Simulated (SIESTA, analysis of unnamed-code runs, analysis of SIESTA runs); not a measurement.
# V_O in MgO (Fm-3m): how far do the levels depend on the basis? (SIESTA), part 2 of 2

Question: at which Fermi levels does V_O in MgO (Fm-3m) change its charge, and how much of the answer depends on the basis? The model is a cell of 64 host atoms with 1 O taken out.

SIESTA 5.4.2; SIESTA numerical-orbital DFT, PBE, DZP basis, PseudoDojo 0.4.1 potentials converted to PSML; charged supercells in a uniform background, point-charge correction with alignment at far sites.

So far. Step 5 (Relaxing each charge state): Against the host's sites the lattice moves most at charge +2 (0.17 Å); the smallest move among the states is 0.02 Å. Step 6 (Corrections and levels): So at this level: (+2/+1) at 1.35 eV (2.02 without the correction) and (+1/0) at 2.42 eV (2.65 without the correction), in a gap of 4.27 eV.

### Step 7. SIESTA, PBE, DZP, without orbitals at the vacancy, k = ¼

Basis functions at the vacant site are taken away. Electrons trapped in a vacancy have no atom to sit on, so a basis that only follows atoms may describe them poorly.

Contents of defect.fdf:

```
SystemName                      Mg32O31
SystemLabel                     defect
NumberOfSpecies                 2
NumberOfAtoms                   63
%block ChemicalSpeciesLabel
  1   12 Mg
  2    8 O
%endblock ChemicalSpeciesLabel
LatticeConstant                 1.0 Ang
%block LatticeVectors
     8.500000000     0.000000000     0.000000000
     0.000000000     8.500000000     0.000000000
     0.000000000     0.000000000     8.500000000
%endblock LatticeVectors
AtomicCoordinatesFormat         Fractional
%block AtomicCoordinatesAndAtomicSpecies
     0.000022941     0.000324941    -0.020085647  1
    -0.000387176     0.268423294     0.249241882  1
     0.268175412     0.000010118     0.249304941  1
[... 4 atom lines left out ...]
    -0.000084471     0.000171529     0.519225176  1
[... 8 atom lines left out ...]
     0.000129294     0.732076941     0.248778706  1
[... 16 atom lines left out ...]
     0.731643412     0.000317412     0.249801412  1
[... 28 atom lines left out ...]
     0.751428000     0.751482941     0.749304824  2
%endblock AtomicCoordinatesAndAtomicSpecies
%block kgrid.MonkhorstPack
    1   0   0  0.25
    0   1   0  0.25
    0   0   1  0.25
%endblock kgrid.MonkhorstPack
XC.Functional                   GGA
XC.Authors                      PBE
PAO.BasisSize                   DZP
PAO.EnergyShift                 0.02 Ry
Mesh.Cutoff                     300 Ry
NetCharge                       2.0
OccupationFunction              FD
ElectronicTemperature           0.01 eV
MaxSCFIterations                150
SCF.MustConverge                true
SCF.Mixer.Method                Pulay
SCF.Mixer.Weight                0.2
SCF.Mixer.History               10
SCF.DM.Tolerance                1.0e-4
SCF.H.Tolerance                 1.0e-3 eV
WriteForces                     true
Charge.Mulliken                 end
SaveRho                         true
SaveElectrostaticPotential      true
Charge.Hirshfeld                end
Charge.Voronoi                  end
```

Run with:

```bash
OMP_NUM_THREADS=1 siesta defect.fdf > defect.out
```

On the kept structures the largest force at this level is 0.07 eV/Å, so they are close to rest here too.

By state, in eV; the first energy still holds the atoms taken out or put in:

```csv
charge,moment (μB),"energy over the host, electrons at the valence top",point-charge term,potential shift at far sites,its spread,correction
0,0,454.075,0.000,-,-,0.000
+1,1,451.422,0.245,-0.010,0.046,0.235
+2,0,449.362,0.981,-0.038,0.080,0.906
```

Against the first level the gap goes from 4.27 to 4.27 eV, and the level that moves most, (+2/+1), from 1.35 to 1.39 eV.

### Step 8. SIESTA, PBE, TZP, with orbitals at the vacancy, k = ¼

The basis is enlarged to TZP on the same structures. If the levels stay put, the first basis was large enough for them.

Contents of defect.fdf:

```
SystemName                      Mg32O31
SystemLabel                     defect
NumberOfSpecies                 3
NumberOfAtoms                   64
%block ChemicalSpeciesLabel
  1   12 Mg
  2    8 O
  3   -8 O_ghost
%endblock ChemicalSpeciesLabel
LatticeConstant                 1.0 Ang
%block LatticeVectors
     8.500000000     0.000000000     0.000000000
     0.000000000     8.500000000     0.000000000
     0.000000000     0.000000000     8.500000000
%endblock LatticeVectors
AtomicCoordinatesFormat         Fractional
%block AtomicCoordinatesAndAtomicSpecies
     0.000022941     0.000324941    -0.020085647  1
    -0.000387176     0.268423294     0.249241882  1
     0.268175412     0.000010118     0.249304941  1
     0.249658235     0.250100824    -0.000437647  1
[... 4 atom lines left out ...]
    -0.000138471     0.252999176     0.749024824  1
[... 8 atom lines left out ...]
     0.252222000     0.500020235     0.249341529  1
[... 16 atom lines left out ...]
     0.750161412     0.250192235    -0.000557176  1
[... 28 atom lines left out ...]
     0.000000000     0.000000000     0.250000000  3
%endblock AtomicCoordinatesAndAtomicSpecies
%block kgrid.MonkhorstPack
    1   0   0  0.25
    0   1   0  0.25
    0   0   1  0.25
%endblock kgrid.MonkhorstPack
XC.Functional                   GGA
XC.Authors                      PBE
PAO.BasisSize                   TZP
PAO.EnergyShift                 0.02 Ry
Mesh.Cutoff                     300 Ry
NetCharge                       2.0
OccupationFunction              FD
ElectronicTemperature           0.01 eV
MaxSCFIterations                150
SCF.MustConverge                true
SCF.Mixer.Method                Pulay
SCF.Mixer.Weight                0.2
SCF.Mixer.History               10
SCF.DM.Tolerance                1.0e-4
SCF.H.Tolerance                 1.0e-3 eV
WriteForces                     true
Charge.Mulliken                 end
SaveRho                         true
SaveElectrostaticPotential      true
Charge.Hirshfeld                end
Charge.Voronoi                  end
```

On the kept structures the largest force at this level is 0.03 eV/Å, so they are close to rest here too.

By state, in eV; the first energy still holds the atoms taken out or put in:

```csv
charge,moment (μB),"energy over the host, electrons at the valence top",point-charge term,potential shift at far sites,its spread,correction
0,0,453.890,0.000,-,-,0.000
+1,1,451.243,0.245,-0.012,0.046,0.233
+2,0,449.243,0.981,-0.038,0.080,0.905
```

Against the first level the gap goes from 4.27 to 4.26 eV, and the level that moves most, (+2/+1), from 1.35 to 1.33 eV.

### Step 9. Side by side

Gap and levels in eV, each above its own valence top:

```csv
level of method,gap,(+2/+1),(+1/0),runs
"SIESTA, PBE, DZP, with orbitals at the vacancy, k = ¼",4.27,1.35,2.42,relaxations
"SIESTA, PBE, DZP, without orbitals at the vacancy, k = ¼",4.27,1.39,2.42,single points
"SIESTA, PBE, TZP, with orbitals at the vacancy, k = ¼",4.26,1.33,2.41,single points
```

### Step 10. Summary of results

| Property | Result |
| --- | --- |
| gap of the host (SIESTA, PBE) | 4.27 eV |
| largest shift of a level that keeps clear of the band edges, SIESTA, PBE, DZP, without orbitals at the vacancy, k = ¼ | 0.04 eV |
| largest shift of a level that keeps clear of the band edges, SIESTA, PBE, TZP, with orbitals at the vacancy, k = ¼ | 0.02 eV |
| level (plus 2/plus 1), SIESTA, PBE, DZP, with orbitals at the vacancy, k = ¼ | 1.35 eV above the valence top |
| level (plus 1/0), SIESTA, PBE, DZP, with orbitals at the vacancy, k = ¼ | 2.42 eV above the valence top |

**Reading.** At the level trusted most (SIESTA, PBE, DZP, with orbitals at the vacancy, k = ¼) the charge changes at 1.35 eV (+2/+1) and 2.42 eV (+1/0) above the valence top, in a gap of 4.27 eV. Going to PBE, DZP, without orbitals at the vacancy, k = ¼ moves the levels that keep clear of the band edges by at most 0.04 eV. Going to PBE, TZP, with orbitals at the vacancy, k = ¼ moves the levels that keep clear of the band edges by at most 0.02 eV. Of the charges placed (0, +1 and +2), the lowest changes at 1.35 eV (+2/+1) and 2.42 eV (+1/0) above the valence top, in a gap of 4.27 eV. Only the charges 0, +1 and +2 were placed; others may be stable too. With an energy shift of 0.02 Ry the orbitals are short, and the error of so confined a basis cancels only in part between crystal, metal and molecule, so SIESTA's formation energies here are rough. What this leaves open: one k-point off the zone centre stands for the whole zone; the images are only 8.5 Å apart; PBE makes the gap too small and tends to spread out bound carriers; where a gas molecule sets a chemical potential or the host's formation energy, its binding is uncorrected.

Computed beside measured:

```
                 quantity  measured  PBE PseudoDojo, SIESTA
band gap (least gap) (eV)      7.83         4.26 (-3.57 eV)
```

Measured values from arxiv:0908.1581 (2009).

How well it matches: The band gap is off by -3.57 eV: a clear miss. Local and semilocal functionals usually give gaps below the measured ones. Zero-point and thermal motion shift the measured gap.

[Logs are printed without paths, hosts, clocks, repeated set-up lines and the standing remarks that a program may print on its own settings, such as how far it seeks lower states.]

[Hosts, paths, dates, database ids (printed as entryN), source tags and the programs' standing remarks are cut or masked in the printed files.]

[For some hosts the program warned that the k-mesh of the response run may be too coarse for force constants and the static dielectric constant; such warnings are not shown here.]

[Charge tables in the logs are Mulliken or Hirshfeld populations, whose sizes and signs can differ; where basis functions stand at a vacancy, SIESTA counts their charge against the missing atom's valence.]

[In relaxation paths of CP2K, step 0 can be the structure after the first move, since the trajectory file begins there, and the last row can be the final structure solved once more.]
